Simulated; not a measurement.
# Monolayer Sc2CCl2: surface electronic structure, part 2 of 3

How far below the vacuum do the levels of monolayer Sc2CCl2 lie, and where along the normal do they sit?

DFT, PBEsol, plane-wave PAW, default files, scalar-relativistic.

So far, ionisation potential, upper face (eV): step 3 (relaxation) 5.87.

### Step 4. Layer-resolved bands, DOS and potential

The main run: bands along the zone's path, the projected DOS and the planar potential.

input.yaml reads:

```yaml
crystal:
  lattice:
    - [3.3757879766, 0.0, 0.0]
    - [-1.6878939883, 2.9235181456, 0.0]
    - [0.0, 0.0, 20.7910385691]
  atoms:
    - { symbol: Cl, position: [0.3333333333, 0.6666666667, 0.6382289832] }
    - { symbol: Sc, position: [0.6666666667, 0.3333333333, 0.5586671552] }
    - { symbol: C, position: [0.0, 0.0, 0.5] }
    - { symbol: Sc, position: [0.3333333333, 0.6666666667, 0.4413328448] }
    - { symbol: Cl, position: [0.6666666667, 0.3333333333, 0.3617710168] }
kpoints:
  mp_grid: { grid: [12, 12, 1] }
scf:
  occupations: { method: fermi_dirac, width: 0.02 }
  n_extra_bands: 8
hamiltonian:
  xc: pbesol
  pseudopotentials: { kind: paw }
output:
  forces: true
  write_potential: true
  volumetric_format: []
  efg: { contact_densities: true }
  dos:
    projected: true
    de: 0.05
    e_range: [-30, 12]
    method: { smearing: { sigma: 0.12, scheme: gaussian } }
  eigenstates:
    kpoints:
      - [0.33333333, 0.33333333, 0.0]
      - [0.31666667, 0.31666667, 0.0]
      - [0.3, 0.3, 0.0]
      - [0.28333333, 0.28333333, 0.0]
      - [0.26666667, 0.26666667, 0.0]
      - [0.25, 0.25, 0.0]
      # [... 40 more points ...]
      - [0.36666667, 0.26666667, 0.0]
      - [0.35, 0.3, 0.0]
    e_range: [-8.0, 6.0]
    unfold:
      supercell_matrix: [[1, 0, 0], [0, 1, 0], [0, 0, 1]]
      layers:
        axis: 3
        edges: [0.168342, 0.445158, 0.470417, 0.529583, 0.554842, 0.831658]
```

On the command line:

```
$ dft run input.yaml --threads 2 --pin off --max-ram 4096MiB --backend cpu --events-out ev --progress --plain --runs-dir out
```

Numbers of over 12 decimals in the logs are rounded to 6 here.

Output:

```text
[...]
Crystal: 5 atoms, lattice volume = 205.190 Å³
Basis set: ecut = 420 eV, 4053 PW (Γ), exchange–correlation on 48×48×288 points (8 copies of the dense FFT grid, shifted against one another)
Bands: 28, of which v1, the nominal top of the filled ones, is band 20 counted from 1 (19 counted from 0)
Symmetry: 12 space group operations
[...]
k-points: 19 of 144
[...]
SCF iter   1: F=—  HF=-6599.075142 eV  |F-HF|=—  |Δ(HF+E_count)|=         —  Δρ=3.64e-3  dr2=8.62e-2  ethr=1.77e-3  ⟨swp⟩=7.2  Hψ=2639  notcnv=0  defer=1
[...]
SCF iter   9: F=-6599.058940 eV  HF=-6599.058940 eV  |F-HF|=4.81e-9  |Δ(HF+E_count)|=   1.15e-7  Δρ=1.72e-6  dr2=6.43e-9  ethr=2.50e-10  ⟨swp⟩=17.8  Hψ=4331  notcnv=0
SCF 1 converged in 9 iterations: F = -6599.058940 eV  dr2 = 6.43e-9
[...]
NSCF: frozen V_eff on 48 k-points
[...]
SCF converged after 9 iterations
Free energy (F): -6599.058940 eV
[...]
Internal energy: -6599.058940 eV  (E = F + TS)
E sigma→0 (E₀):  -6599.058940 eV
Fermi energy:    0.285692 eV
[...]
--- Forces (eV/Å), atoms counted from 1 ---
  atom   1  Cl     0.00000000     0.00000000     0.05782540
  atom   2  Sc    -0.00000000    -0.00000000     0.07744776
  atom   3  C     -0.00000000     0.00000000     0.00000000
  atom   4  Sc     0.00000000     0.00000000    -0.07744776
  atom   5  Cl    -0.00000000    -0.00000000    -0.05782540
  max |Σ_I F_I| component: 9.25e-18 eV/Å
--- PAW observables at the nuclei: V_zz in 10²¹ V/m², potentials from the cell's mean, atoms counted from 1 ---
  atom   1  Cl V_zz =    +1.466137   η = 0.0000   by run symmetry: allowed
            electrostatic potential = -1768.688099 V   contact ρ = 24017.675242 e/Å³
  atom   2  Sc V_zz =    +0.154275   η = 0.0000   by run symmetry: allowed
            electrostatic potential = -2360.241610 V   contact ρ = 48426.993720 e/Å³
  atom   3  C  V_zz =    +0.066340   η = 0.0000   by run symmetry: allowed
            electrostatic potential = -408.281729 V   contact ρ = 862.230210 e/Å³
  atom   4  Sc V_zz =    +0.154275   η = 0.0000   by run symmetry: allowed
            electrostatic potential = -2360.241610 V   contact ρ = 48426.993720 e/Å³
  atom   5  Cl V_zz =    +1.466137   η = 0.0000   by run symmetry: allowed
            electrostatic potential = -1768.688099 V   contact ρ = 24017.675242 e/Å³
--- Band table (eV; the first three rows and the last of 19) ---
  k-point 0: bands = [... 16 lower, -2.3398, -1.0928, -0.0859, -0.0859, 2.4353, 2.4353, 2.6506, 3.9097, ... 4 higher]
  k-point 1: bands = [... 16 lower, -2.3838, -1.0443, -0.3398, -0.1516, 2.2895, 2.5592, 2.7317, 3.8169, ... 4 higher]
  k-point 2: bands = [... 16 lower, -2.5033, -1.0026, -0.8124, -0.2771, 1.8855, 2.8775, 2.9514, 3.7650, ... 4 higher]
  k-point 18: bands = [... 16 lower, -3.6322, -1.6583, -1.6583, -0.7222, 2.9370, 3.3105, 3.3105, 4.3293, ... 4 higher]
```

It took 9.2 s on 2 threads of Arm Neoverse V2, shared host; peak memory 0.54 GiB.

Numbers from this step:

* free energy: -6599.0589 eV
* Fermi energy: 0.2857 eV
* gap on the k-mesh: 0.7495 eV
* zero of energy: valence-band maximum
* share of occupied states in no projected shell: 0.0043 of the occupied states in the window
* ionisation potential, upper face: 5.876 eV
* upper vacuum level less the lowest empty level (Kohn–Sham affinity): 5.127 eV
* ionisation potential, lower face: 5.876 eV

A(k,E), total over k along the path and E. Zero: valence-band maximum.

Values in eV⁻¹, 12 rows by 16 columns, each cell a mean:
```
1.88 0.83 0.96 1.52 2.36 2.45 2.53 2.45 2.46 2.77 2.38 1.36 1.02 1.10 1.59 2.05
1.14 1.65 1.53 1.33 1.58 2.29 2.52 2.45 1.75 0.68 0.29 0.20 0.17 0.19 0.53 1.00
0.16 0.23 0.48 0.75 0.67 0.47 0.43 0.45 0.76 0.90 0.53 0.25 0.20 0.54 0.65 0.17
0.13 0.14 0.16 0.20 0.24 0.33 0.47 0.40 0.29 0.33 0.68 0.92 0.94 0.59 0.17 0.13
0.71 0.65 0.70 1.03 1.40 1.80 1.74 1.79 1.61 1.24 1.19 1.25 1.31 1.09 0.72 0.71
1.60 1.75 1.96 1.82 1.54 1.13 1.11 1.10 1.32 1.65 1.55 1.16 0.94 1.15 1.53 1.59
0.79 0.73 0.57 0.72 1.40 2.32 2.99 2.73 1.77 1.27 0.99 1.10 1.18 1.03 0.88 0.81
1.27 1.44 2.01 2.00 2.29 1.66 1.01 1.26 2.13 1.81 1.66 2.00 2.20 2.32 1.76 1.28
3.25 2.91 2.82 3.03 1.94 1.26 1.04 1.12 1.55 2.62 2.70 1.72 1.48 1.53 2.32 3.20
1.30 1.45 0.91 0.37 0.39 0.67 0.80 0.75 0.51 0.36 0.86 1.63 1.65 1.68 1.67 1.33
0.15 0.15 0.12 0.10 0.09 0.09 0.09 0.09 0.09 0.09 0.12 0.21 0.31 0.27 0.19 0.15
0.06 0.06 0.06 0.05 0.04 0.04 0.04 0.04 0.04 0.05 0.05 0.06 0.07 0.07 0.07 0.06
```
Columns: k along the path (Å⁻¹) from 0 to 2.94; rows upwards: E (eV) from -7.33 to 3.98.

A(k,E), top over k along the path and E. Zero: valence-band maximum.

Ten even steps from '0' (0.01 eV⁻¹) to '9' (1.98 eV⁻¹), each cell a mean:
```
221112344455555444454322223322
321000012211111233310000000123
123211111234443321000000000011
000122222222222210000000000100
000000000000000011100000001000
000000000000000000111000010000
000000000000000000000111100000
000000000001111000000000000000
000000011111111111100011100000
001111122211111122111111111100
111011100001111000111000000001
000000001123432111000111110000
000001245799999765432222110000
111135545632223553344555652111
667974454212221245333444579866
677558974322222346875433333576
875564222222222222255311112468
122210000001111000012455555421
000000000000000000000011110000
000000000000000000000000000000
000000000000000000000000000000
000000000000000000000000000000
```
Columns: k along the path (Å⁻¹) from 0 to 2.94; rows upwards: E (eV) from -7.33 to 3.98.

A(k,E), middle over k along the path and E. Zero: valence-band maximum.

Ten even steps from '_' (0.00 eV⁻¹) to '@' (1.28 eV⁻¹), each cell a mean:
```
....____......::::::::------::::::::::----::........::::::..
--::____________................::::::..________________..--
..::--::..........::----------::..______________________....
______..::::::::::::::::::::::....____________________..____
________________________________......______________..______
____________________________________........____....________
______________________......____________....::::..__________
______________....::==**####++--::::::..::::::::..__________
::::::..::--==****%%##++====####**++**************==::::::::
----++##%%%%##%%##++--::::::--==####++====------==**%%++----
@@@@%%******++--..................--==++==--::::::::--**@@@@
++++==--::..__________________________..::==++++++++++++++++
____________________..........______________..........______
____________________________________________________________
____________________________________________________________
____________________________________________________________
____________________________________________________________
____________________________________________________________
____________________________________________________________
____________________________________________________________
____________________________________________________________
____________________________________________________________
```
Columns: k along the path (Å⁻¹) from 0 to 2.94; rows upwards: E (eV) from -7.33 to 3.98.

Peaks of A(k,E) at the labelled points: for each region the eleven nearest the zero at most, each over 6 % of that point's highest, and the highest may be left out; weight and spread sum the levels within three half widths or 0.3 eV, so near peaks share levels. Peaks of the spectral function, the first 40 of 59 rows:

```tsv
point	weight on	E (eV)	A (1/eV)	weight near the peak	rms spread of levels (eV)
K	total	-4.33	4.944	4	0.118
K	total	-3.55	3.603	2	0
K	total	-1.57	3.331	2	0
K	total	-0.65	1.783	1	0
K	total	3.39	3.721	3	0.176
K	top	-4.33	2.374	1.931	0.118
K	top	-3.55	1.697	0.949	0
K	top	-1.57	0.328	0.177	0
K	top	-0.65	0.292	0.162	0
K	top	3.07	0.733	0.822	0.182
K	top	3.39	0.975	0.822	0.182
K	middle	-1.57	2.092	1.299	0
K	middle	-0.65	0.599	0.317	0
K	middle	3.39	0.697	0.511	0.153
Γ	total	-4.75	1.717	1	0
Γ	total	-3.79	1.807	1	0
Γ	total	-2.35	5.166	4	0.102
Γ	total	-1.01	1.891	1	0
Γ	total	-0.01	3.34	2	0
Γ	total	2.55	4.148	3	0.101
Γ	total	4.03	7.64	5	0.049
Γ	top	-4.75	0.719	0.418	0
Γ	top	-3.79	0.829	0.464	0
Γ	top	-2.33	2.385	1.855	0.102
Γ	top	-1.01	0.475	0.236	0
Γ	top	-0.01	0.57	0.326	0
Γ	top	2.55	1.149	0.843	0.104
Γ	top	4.03	2.322	1.523	0.049
Γ	middle	-4.75	0.099	0.056	0
Γ	middle	-3.79	0.111	0.06	0
Γ	middle	-2.45	0.234	0.136	0.043
Γ	middle	-1.01	0.453	0.242	0
Γ	middle	-0.01	1.591	0.986	0
Γ	middle	2.55	0.679	0.506	0.105
Γ	middle	4.05	0.872	0.575	0.056
M	total	-5.13	2.562	2	0.109
M	total	-3.67	2.947	2	0.089
M	total	-2.89	3.42	2	0.032
M	total	-1.91	1.86	1	0
M	total	-0.77	1.976	2	0.236
```

The DOS has structure finer than the step of the table below, so its rows give means over 1 eV, whole bins alone (the curve runs from -28.8 to 3.80 eV). Peaks (eV: height): total -26.7: 29.6, -15.0: 8.75, -3.7: 8.48, -0.8: 7.70; Cl 3p -4.7: 3.87, -3.7: 7.00, -2.9: 4.42; Sc 3d -0.8: 2.58, 1.9: 1.74, 2.6: 2.10, 3.4: 1.92; C 2p -1.7: 1.68, -0.8: 4.17; C 2s -7.9: 2.30.

* holds the states left over by the projection beside any projected weight of its own. The DOS by E, zero at the valence-band maximum; means over each step; 7 of 9 lines; values in states/eV/cell:

```tsv
E (eV)	total	Cl 3p	Sc 3d	C 2p	C 2s	Sc 4s	Sc 4p*
-28	0	0	0	0	0	0	0
-27	11.2	0.0408	0.0251	0.0761	0.0262	0.0286	0
-26	0.762	0.00203	9.0e-4	0.00194	4.3e-5	9.2e-4	0
-25	0	0	0	0	0	0	0
-24	0	0	0	0	0	0	0
-23	0	0	0	0	0	0	0
-22	0	0	0	0	0	0	0
-21	0	0	0	0	0	0	0
-20	0	0	0	0	0	0	0
-19	0	0	0	0	0	0	0
-18	0	0	0	0	0	0	0
-17	0	0	0	0	0	0	0
-16	0.298	8.1e-4	0.00296	3.7e-4	4.0e-5	0.0415	0.00255
-15	3.70	0.0151	0.151	0.00301	1.6e-4	0.163	0.0287
-14	0	0	0	0	0	0	0
-13	0	0	0	0	0	0	0
-12	0	0	0	0	0	0	0
-11	0	0	0	0	0	0	0
-10	0	0	0	0	0	0	0
-9	0.356	0.00691	0.0200	0.00185	0.199	0.108	0.00875
-8	1.64	0.0145	0.306	0.00778	1.08	0.184	0.0426
-7	2.3e-4	0	6.0e-5	0	1.7e-4	2.5e-6	6.1e-6
-6	2.3e-4	1.8e-4	2.5e-5	7.7e-6	0	1.4e-5	1.6e-6
-5	2.29	1.88	0.216	0.0461	0.0107	0.0983	0.0235
-4	5.40	4.43	0.500	0.160	0.0425	0.137	0.0663
-3	3.79	3.32	0.352	0.0330	0.0207	0.0260	0.0374
-2	1.64	0.630	0.318	0.597	0.00228	0.0510	0.0394
-1	3.81	0.336	1.28	2.03	0.00298	0.0653	0.0905
0	1.06	0.0891	0.385	0.566	2.8e-4	0.00220	0.0158
1	0.636	0.0356	0.559	0.0230	1.7e-5	7.3e-4	0.0169
2	1.28	0.0843	1.10	0.0639	1.2e-4	0.00207	0.0334
3	1.89	0.114	1.65	0.0581	8.2e-4	0.00999	0.0521
```

Simulated valence spectra by photon energy, shown to 13 eV, since a deeper line would dwarf them at some energies; the 100 % can be that line's tail at the edge; this run's widths, added to any smearing of the DOS itself: Gaussian 0.15 eV, Lorentzian 0.05 eV plus 0.05 an eV of depth. Intensity against binding energy, zero at the valence-band maximum; values in % of the maximum within 13 eV:

```tsv
binding energy (eV)	21.2 eV	150 eV	600 eV	1486.7 eV	5414.7 eV
-1	0.744	0.743	0.687	0.741	0.930
0	12.0	8.34	4.17	3.33	2.93
1	66.3	44.5	20.1	15.4	14.2
2	17.1	13.0	9.82	9.22	9.09
3	63.4	63.3	62.9	61.5	56.2
4	78.7	78.4	77.9	77.7	77.6
5	33.7	34.0	33.9	33.6	33.0
6	2.35	3.00	3.09	3.32	4.04
7	0.908	2.85	2.70	3.07	4.45
8	-	21.7	17.2	18.9	27.7
9	-	4.53	4.51	5.70	10.2
10	-	1.32	1.69	2.36	4.55
11	-	1.10	1.69	2.58	5.51
12	-	1.31	2.23	3.68	8.55
```

Maxima picked by a test of local sharpness, so broad peaks and shoulders can be missing; peaks within 0.45 eV of a curve's cut are left out. Valence peaks, by row:

```tsv
photon energy (eV)	binding energy (eV)	height (% of the maximum within 13 eV)	main shell	its share (%)
21.2	4.628	52.44	Cl 3p	86.28
21.2	3.728	100	Cl 3p	86.54
21.2	2.878	67.2	Cl 3p	87.9
21.2	1.678	39.1	C 2p	51.04
21.2	0.8284	98.76	C 2p	52.25
150	26.73	150.6	Sc 3p	99.32
150	15.08	36.33	Cl 3s	91.34
150	7.978	21.93	C 2s	65.83
150	4.628	52.53	Cl 3p	84.85
150	3.728	100	Cl 3p	85.24
150	2.878	67.09	Cl 3p	86.71
150	1.678	25.63	Sc 3d	45.78
150	0.8284	64.48	Sc 3d	63.54
600	26.73	280.2	Sc 3p	99.65
600	15.08	68.6	Cl 3s	96.47
600	7.978	17.25	C 2s	76.69
600	4.678	52.18	Cl 3p	92.58
600	3.728	100	Cl 3p	92.27
600	2.878	66.39	Cl 3p	94.87
600	1.728	14.78	Cl 3p	63.16
600	0.8784	27.15	Cl 3p	42.7
1487	26.73	340.3	Sc 3p	99.61
1487	15.08	133.3	Cl 3s	97.86
1487	7.978	18.91	C 2s	76.94
1487	4.628	51.88	Cl 3p	91.65
1487	3.728	100	Cl 3p	90.93
1487	2.878	64.74	Cl 3p	95.87
1487	1.728	12.92	Cl 3p	71.17
1487	0.8784	20.07	Cl 3p	56.91
5415	26.73	384.8	Sc 3p	99.29
5415	15.08	366.4	Cl 3s	98.6
5415	8.028	27.9	C 2s	67.24
5415	4.628	51.11	Cl 3p	82
5415	3.728	100	Cl 3p	80.15
5415	2.878	58.53	Cl 3p	93.46
5415	1.728	13.14	Cl 3p	61.7
5415	0.8784	17.68	Cl 3p	56.96
```

From the valence-band maximum. Table of planar mean, electrostatic potential by z:

z (Å), planar mean, electrostatic potential (eV) and a bar from the least value:
```
      0.0        5.9 ##############################
      0.5        5.9 ##############################
      1.0        5.9 ##############################
      1.5        5.9 ##############################
      2.0        5.9 ##############################
      2.5        5.9 ##############################
      3.0        5.9 ##############################
      3.5        5.9 ##############################
      4.0        5.9 ##############################
      4.5        5.9 ##############################
      5.0        5.9 ##############################
      5.5        5.8 ##############################
      6.0        5.6 ##############################
      6.5        4.5 ###########################
      7.0       -1.5 #################
      7.5       -7.0 #######
      8.0       -4.7 ###########
      8.5       -4.0 ############
      9.0      -10.4 
      9.5       -8.4 ####
     10.0       -4.7 ###########
     10.5       -5.9 #########
     11.0       -4.9 ##########
     11.5      -10.7 
     12.0       -7.9 #####
     12.5       -3.0 ##############
     13.0       -6.5 ########
     13.5       -5.6 #########
     14.0        1.9 #######################
     14.5        5.2 #############################
     15.0        5.8 ##############################
     15.5        5.9 ##############################
     16.0        5.9 ##############################
     16.5        5.9 ##############################
     17.0        5.9 ##############################
     17.5        5.9 ##############################
     18.0        5.9 ##############################
     18.5        5.9 ##############################
     19.0        5.9 ##############################
     19.5        5.9 ##############################
     20.0        5.9 ##############################
     20.5        5.9 ##############################
```

The intensity has structure finer than the step of the table below, so its rows give means over 2 eV, whole bins alone (the curve runs from -28.8 to 1.40 eV). Peaks (eV: height): Cl K-beta -3.7: 100.0; Cl K-beta, E along x -2.9: 94.4; Cl K-beta, E along y -2.9: 94.4; Cl K-beta, E along z -3.8: 155; Cl L2,3 -15.1: 99.9.

Shapes are the site's partial DOS without matrix elements, which overweights lines from ligand s bands. The intensity by emission energy less the core level's binding energy, zero at the valence-band maximum; means over each step; 7 of 10 lines; values in % of the unpolarised maximum:

```tsv
emission energy less the core level's binding energy (eV)	Cl K-beta	Cl K-beta, E along x	Cl K-beta, E along y	Cl K-beta, E along z	Cl L2,3	Sc L-alpha	C K
-26	0.336	0.316	0.316	0.377	0.416	0.458	0.756
-24	0.152	0.148	0.148	0.160	0.334	0.114	0.110
-22	0.141	0.139	0.139	0.144	0.521	0.0924	0.0416
-20	0.166	0.165	0.165	0.169	1.05	0.128	0.0270
-18	0.219	0.217	0.217	0.221	3.30	0.284	0.0250
-16	0.377	0.372	0.372	0.385	43.3	2.56	0.0598
-14	0.471	0.461	0.461	0.491	32.5	2.32	0.0506
-12	0.624	0.622	0.622	0.628	2.73	0.466	0.0391
-10	1.14	1.12	1.12	1.18	1.03	1.17	0.0728
-8	2.74	2.76	2.76	2.70	0.846	9.68	0.256
-6	16.1	18.5	18.5	11.3	0.412	4.35	0.539
-4	82.5	73.7	73.7	100	2.00	26.2	4.28
-2	38.7	45.7	45.7	24.8	0.388	34.8	27.4
0	7.16	6.78	6.78	7.91	0.275	41.0	37.9
```

Window up to 3.8 eV. Shell moments, by row:

```tsv
element	shell	occupied states an atom	centre of occupied part (eV)	rms width of occupied part (eV)	centre up to the window's top (eV)	rms width up to the window's top (eV)
Cl	3s	1.863	-14.84	2.107	-14.8	2.278
Cl	3p	5.383	-3.666	1.808	-3.51	2.039
Sc	4s	0.4534	-8.415	5.795	-8.167	5.973
Sc	3p	5.888	-26.72	0.1465	-26.72	0.1465
Sc	4p*	0.1777	-4.312	4.133	-2.452	4.713
Sc	3d	1.776	-3.231	3.946	-0.2023	4.018
C	2s	1.385	-8.228	2.821	-8.216	2.845
C	2p	3.528	-1.752	3.913	-1.563	3.926
```

[end of part 2 of 3]

[Logs are printed without paths, hosts, clocks, repeated set-up lines and the standing remarks that a program may print on its own settings, such as how far it seeks lower states.]

[Hosts, paths, dates, database ids (printed as entryN), source tags and the programs' standing remarks are cut or masked in the printed files.]

[Maps of the electrostatic potential energy from the program leave out the sawtooth potential of an applied field or a dipole correction, so their vacuum need not be flat; work functions include it.]
